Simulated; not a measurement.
# The substitutional impurity W_Si in SiO2 (P3_121) at charge +2, part 2 of 2

Aim: the structure, spin and electronic states of W_Si in SiO2 (P3_121) with charge +2. The model is a cell of 72 host atoms with 1 Si taken out and 1 W put in.

Plane-wave PAW DFT, r2SCAN; relaxation and single points of a defect supercell at fixed charge in a uniform background.

So far: The starting structure; Geometry, r2SCAN.

## Step 3: Single point on the relaxed structure

Level of this step: plane-wave PAW DFT, r2SCAN; single point of a charged defect supercell on the structure relaxed with r2SCAN; PAW set soft_1.

Defect states can disperse in a cell of this size, so the energy is taken again at a 2×2×2 shifted mesh, on the relaxed structure. This run also reports how far each state near the gap is spread.

The sampling is now a 2×2×2 shifted mesh.

The input, qp2.point/input.yaml:

```yaml
crystal:
  checkpoint: "../qp2.relax.run"
  host: checkpoint
total_charge: 2
basis:
  ecutwfc: 500
  xc_grid: 2
hamiltonian:
  xc: r2scan
  pseudopotentials: { kind: paw, paw: { folder: soft_1 } }
kpoints:
  mp_grid: { grid: [2, 2, 2], shift: [0.5, 0.5, 0.5] }
scf:
  occupations: { method: fermi_dirac, width: 0.01 }
  max_iter: 80
output:
  forces: true
  eigenvalues: true
  charged_corrections:
    epsilon: [2.49, 2.49, 2.52]
    static_epsilon: [4.64, 4.64, 4.86]
    defect_position: [0.265514, 0.265514, 0.5]
  eigenstates: { localisation: true }
  populations: true
checkpoint:
  read: "../qp2.relax.run"
  write: "../qp2.point.run"
  compress: false
  write_wavefunctions: false
  write_every: 100000
```

On the command line:

```bash
> dft run input.yaml --threads 4 --pin off --max-ram 15073MiB --backend cpu --events-out ev --progress --plain --runs-dir out
```

Numbers of over 12 decimals in the logs are rounded to 6 here.

Log:

```text
[...]
crystal.checkpoint: the structure is that of <dir>, a `relax` run, at its step 7: its result, under r2scan at a charge of 2 e; 72 atoms read, 0 with a starting moment; crystal.structure_sha256 for this input is
[...]
Crystal: 72 atoms, lattice volume = 908.797 Å³
Basis set: ecut = 500 eV, 23025 PW (Γ), exchange–correlation on 144×144×160 points (8 copies of the dense FFT grid, shifted against one another)
Bands: 268, of which v1, the nominal top of the filled ones, is band 196 counted from 1 (195 counted from 0)
Symmetry: 1 space group operations
[...]
k-points: 4 of 8 (time reversal used)
[...]
Stability of the state it starts from, as read at its close in the unpolarized treatment: not read negative (Ritz values of 1 − χ₀K, real part plus size of imaginary part, from 0.95 to 1.2, by its mixing steps under no symmetry)
[...]
SCF iter   4: F=-52487.456591 eV  HF=-52487.456591 eV  |F-HF|=1.02e-8  |Δ(HF+E_count)|=   6.35e-8  Δρ=2.55e-6  dr2=5.97e-8  dr2_τ=6.78e-9  ethr=2.55e-11  ⟨swp⟩=7.8  Hψ=5237  notcnv=0
SCF 1 converged in 4 iterations: F = -52487.456591 eV  dr2 = 5.97e-8
[...]
SCF converged after 4 iterations
Free energy (F): -52487.456591 eV
[...]
Internal energy: -52487.456591 eV  (E = F + TS)
E sigma→0 (E₀):  -52487.456591 eV
Fermi energy:    4.029696 eV
[...]
--- Forces (eV/Å), atoms counted from 1 ---
  atom   1  Si    -0.00183188    -0.00246141    -0.00151321
  atom   2  Si    -0.00962415    -0.00204446    -0.00661287
  [... 1 atom left out ...]
  atom   4  O      0.00456579     0.00111256     0.00476379
  [... 4 atoms left out ...]
  atom   9  O      0.00172038    -0.00436346    -0.00164461
  atom  10  W      0.00199763     0.00536891    -0.00043916
  [... 1 atom left out ...]
  atom  12  Si     0.00127275    -0.01025204     0.00568737
  [... 1 atom left out ...]
  atom  14  O     -0.00379653    -0.00271838     0.00124515
  [... 1 atom left out ...]
  atom  16  O     -0.00029700     0.00611216    -0.00432729
  [... 13 atoms left out ...]
  atom  30  Si     0.00151960    -0.00764167    -0.00607313
  [... 1 atom left out ...]
  atom  32  O     -0.00232241     0.00119835     0.00422550
  [... 5 atoms left out ...]
  atom  38  Si    -0.00683048    -0.00430868     0.00681704
  [... 34 atoms left out ...]
  max |Σ_I F_I| component: 1.25e-3 eV/Å
[...]
F Makov-Payne    = n/a  (the rows are of the electrons' constant alone; dft place-levels tells what screens the charge)
[...]
--- Band table (eV) ---
[...]
[... further k-points left out ...]
--- Löwdin populations: 72 sites ---
  site symbol       q [e]
     0     Si      2.1864
     1     Si      2.1963
  [... 1 atom left out ...]
     3      O      6.5615
  [... 4 atoms left out ...]
     8      O      6.5586
     9      W     11.8894
  [... 1 atom left out ...]
    11     Si      2.1963
  [... 1 atom left out ...]
    13      O      6.5586
  [... 1 atom left out ...]
    15      O      6.5616
  [... 13 atoms left out ...]
    29     Si      2.1981
  [... 1 atom left out ...]
    31      O      6.7809
  [... 5 atoms left out ...]
    37     Si      2.1981
  [... 34 atoms left out ...]
  spilling = 0.013052 (of n_electrons = 392.000000)
```

Wall time 1.8 min (4 threads of Arm Neoverse V1, shared host); peak memory 5.5 GiB.

In the SCF lines HF is the Harris–Foulkes energy and dr2 the Hartree energy of the density residual, in eV; the loop may stop once dr2 is under the threshold and the program's other checks hold. Hψ counts applications of the Hamiltonian.

Under r2SCAN at a 2×2×2 shifted mesh the largest force component on this structure is 0.01 eV/Å.

From eigenstates.tsv, first k-point; energies on the run's zero. The participation number counts the atoms that a state is spread over, of 72; bands count from 0.

```
spin  band  energy (eV)  occupation  participation  largest share on  share
both   190        2.220        2.00           31.7               O68   0.07
both   191        2.267        2.00           25.0               O25   0.09
both   192        2.323        2.00           26.9               O41   0.08
both   193        2.342        2.00           27.0               O18   0.08
both   194        2.364        2.00           27.3               O63   0.09
both   195        2.412        2.00           17.2               O67   0.13
both   196        5.646        0.00            3.0               W10   0.55
both   197        5.672        0.00            2.9               W10   0.55
both   198        7.228        0.00            3.3               W10   0.52
both   199        7.497        0.00            3.3               W10   0.52
both   200        7.684        0.00            3.3               W10   0.51
```

Under r2SCAN at the first k-point of a 2×2×2 shifted mesh, the highest filled state is spread over 17 of 72 atoms, and the lowest empty one, 3.23 eV above it, is spread over 3 of 72 atoms.

Löwdin populations of the atoms near the centre, and their excess over far atoms of the same element, which can also hold differences between inequivalent host sites (the log counts sites from 0):

```csv
atom,distance from the centre (Å),electrons,excess
W10,0.08,11.889,-
O16,1.73,6.562,-0.220
O4,1.73,6.562,-0.220
O9,1.81,6.559,-0.223
O14,1.82,6.559,-0.223
Si12,3.26,2.196,0.009
Si2,3.27,2.196,0.009
Si38,3.32,2.198,0.011
```

## Step 4: Outcome

```json
{
 "charge": "+2",
 "total moment": "none, the run has no spin polarisation",
 "energy gained in the first finished relaxation of this state as set up": "7.10 eV, from the randomly displaced start",
 "largest displacement from the ideal sites": "0.26 Å",
 "neighbours of W10": "O 1.77, O 1.77, O 1.77, O 1.77, Si 3.30, Si 3.30, Si 3.30, Si 3.30 Å",
 "move of W10 off its site": "0.08 Å",
 "highest filled state at the first k-point": "spread over 17 of 72 atoms",
 "lowest empty state at the first k-point": "3.23 eV above it, spread over 3 of 72 atoms"
}
```

At charge +2 the cell relaxes by 7.10 eV from its start (a figure that depends in part on that start) in its first finished relaxation; after the last one (r2SCAN) atoms stand up to 0.26 Å from the ideal sites; at the first k-point the highest filled state is spread over 17 of 72 atoms and the lowest empty one lies 3.23 eV above it. The energy fell by 7.098 eV from the randomly displaced start; against the sites as typed, Si30 ends farthest off, by 0.26 Å, once the mean shift is taken out. Limits: r2SCAN makes the gap too small and tends to spread out bound carriers; spin–orbit coupling, which can matter with heavy atoms, is left out.

[Logs are printed without paths, hosts, clocks, repeated set-up lines and the standing remarks that a program may print on its own settings, such as how far it seeks lower states.]

[Hosts, paths, dates, database ids (printed as entryN), source tags and the programs' standing remarks are cut or masked in the printed files.]

[A defect's name tells the site on which it was built; relaxed atoms can leave that site.]

[For some hosts the program warned that the k-mesh of the response run may be too coarse for force constants and the static dielectric constant; such warnings are not shown here.]
